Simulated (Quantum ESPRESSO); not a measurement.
Some values are withheld and marked by numbers in brackets.

```json
{"subject": "AlN (Fm-3m): interpolated phonons against the q mesh", "lattice_ang": [[-2.0088, 0.0, 2.0088], [0.0, 2.0088, 2.0088], [-2.0088, 2.0088, 0.0]], "atoms": [["Al", 0.5, 0.5, 0.5], ["N", 0.0, 0.0, 0.0]], "method": "DFT LDA, scalar-relativistic, plane waves, GBRV ultrasoft pseudopotentials", "program": "Quantum ESPRESSO 7.5", "settings_of_one_run": "cutoff 45 Ry, 8×8×8 k-mesh, fixed occupations, response threshold 1.00e-18, field response on, 4×4×4 q-mesh", "notes": "The two densest meshes still part, so the bands between solved points are not converged. Each mesh is exact only on its own points: even meshes hold the zone-boundary points at one half, odd ones interpolate them. These are harmonic frequencies at zero temperature: anharmonic shifts and linewidths and thermal expansion are left out. The structure comes from a database and need not be the phase that is stable at ambient conditions.", "results": {"space_group_after_relaxation": "Fm-3m", "volume_per_atom": "8.11 Å³", "gap_on_the_k_mesh": "4.57 eV", "highest_optical_zone_centre_mode_no_lo_to_term": "476.5 cm⁻¹", "highest_mode_moved_by_the_lo_to_term": "[1]", "mean_high_frequency_dielectric_constant": "5.11", "largest_born_charge_in_size_third_of_the_trace": "2.97 e", "mean_static_dielectric_constant": "17.9", "q_mesh": "4×4×4", "lowest_mode_on_the_q_mesh_acoustic_ones_at_the_zone_centre_apart": "219.5 cm⁻¹", "zero_point_energy_per_atom": "92.6 meV", "heat_capacity_at_300_k": "15.9 J/(mol atoms K)", "vibrational_entropy_at_300_k": "10.1 J/(mol atoms K)", "imaginary_modes_on_the_q_mesh": "none"}}
```

Fill in the bracketed values.

[1] highest mode moved by the LO-TO term (AlN): 891.1 cm⁻¹. AlN (Fm-3m) is dynamically stable on the 4×4×4 mesh; its spectrum reaches 891 cm⁻¹.

Wall times in the study that this comes from, which may hold more runs than are used here (LDA, AlN, 2 atoms, k-mesh 8×8×8, cutoff 45 Ry), on shared hosts:

| program | run | q-mesh | hardware | runs | wall time |
| --- | --- | --- | --- | --- | --- |
| Quantum ESPRESSO's pw.x | SCF | – | 2 MPI ranks of Intel Xeon 6975P-C (Granite Rapids) | 2 | 2 to 2.1 s each |
| Quantum ESPRESSO's pw.x | cell relaxation | – | 2 MPI ranks of Intel Xeon 6975P-C (Granite Rapids) | 1 | 5.9 s |
| Quantum ESPRESSO's ph.x | phonons by linear response | 1×1×1 to 4×4×4 | 2 MPI ranks of Intel Xeon 6975P-C (Granite Rapids) | 4 | 10 s to 3.2 min each |
| Quantum ESPRESSO's q2r.x | real-space force constants | 1×1×1 to 4×4×4 | 1 thread of Intel Xeon 6975P-C (Granite Rapids) | 4 | 0.71 to 0.8 s each |
| Quantum ESPRESSO's matdyn.x | phonon dispersion | 1×1×1 to 4×4×4 | 1 thread of Intel Xeon 6975P-C (Granite Rapids) | 4 | 0.73 to 0.78 s each |
| Quantum ESPRESSO's matdyn.x | phonon density of states | 1×1×1 to 4×4×4 | 1 thread of Intel Xeon 6975P-C (Granite Rapids) | 4 | 14 to 16 s each |
| Quantum ESPRESSO's dynmat.x | zone-centre modes, IR and Raman | – | 1 thread of Intel Xeon 6975P-C (Granite Rapids) | 2 | 0.74 s each |

Each time is that of one step. Some steps read the files of earlier runs, which need not all be listed here.

[Host names and launcher messages were left out of these logs when they were recorded.]

[Logs are printed without paths, hosts, clocks, repeated set-up lines and the standing remarks that a program may print on its own settings, such as how far it seeks lower states.]

[Hosts, paths, dates, database ids (printed as entryN), source tags and the programs' standing remarks are cut or masked in the printed files.]
